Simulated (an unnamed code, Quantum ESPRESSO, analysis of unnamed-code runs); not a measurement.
```json
{"subject": "How Li2O (Fm-3m) screens a charge (Quantum ESPRESSO)", "lattice_ang": [[-0.0, 2.2909, 2.2909], [2.2909, -0.0, 2.2909], [2.2909, 2.2909, -0.0]], "atoms": [["Li", 0.75, 0.75, 0.75], ["Li", 0.25, 0.25, 0.25], ["O", 0.0, 0.0, 1.0]], "method": "Quantum ESPRESSO plane-wave DFT, PBEsol, GBRV 1.5 PBEsol potentials; DFPT dielectric tensors, Born charges and zone-centre modes of the host (and 1 further level or step)", "program": "Quantum ESPRESSO 7.5", "settings_of_one_run": "pp set GBRV 1.5 PBEsol, k points 8x8x8 Gamma-centred, cutoff 544.228 eV, 10 bands, potential files Li: li_pbesol_v1.4.uspp.F.UPF, O: o_pbesol_v1.2.uspp.F.UPF, valence Li: 3.0, O: 6.0 e, potential kinds Li: us, O: us, cell from relaxed with Quantum ESPRESSO at this level in an earlier run", "cost": "2 runs, 36 s in all on 4 MPI ranks of AMD EPYC 7R43, shared host (the runs of this entry)", "results": {"electronic_dielectric_constant_mean": "2.94", "static_dielectric_constant_mean": "7.43", "lowest_optical_mode": "445 cm⁻¹", "highest_optical_mode_without_the_long_range_field": "534 cm⁻¹"}}
```

[Logs are printed without paths, hosts, clocks, repeated set-up lines and the standing remarks that a program may print on its own settings, such as how far it seeks lower states.]

[Hosts, paths, dates, database ids (printed as entryN), source tags and the programs' standing remarks are cut or masked in the printed files.]
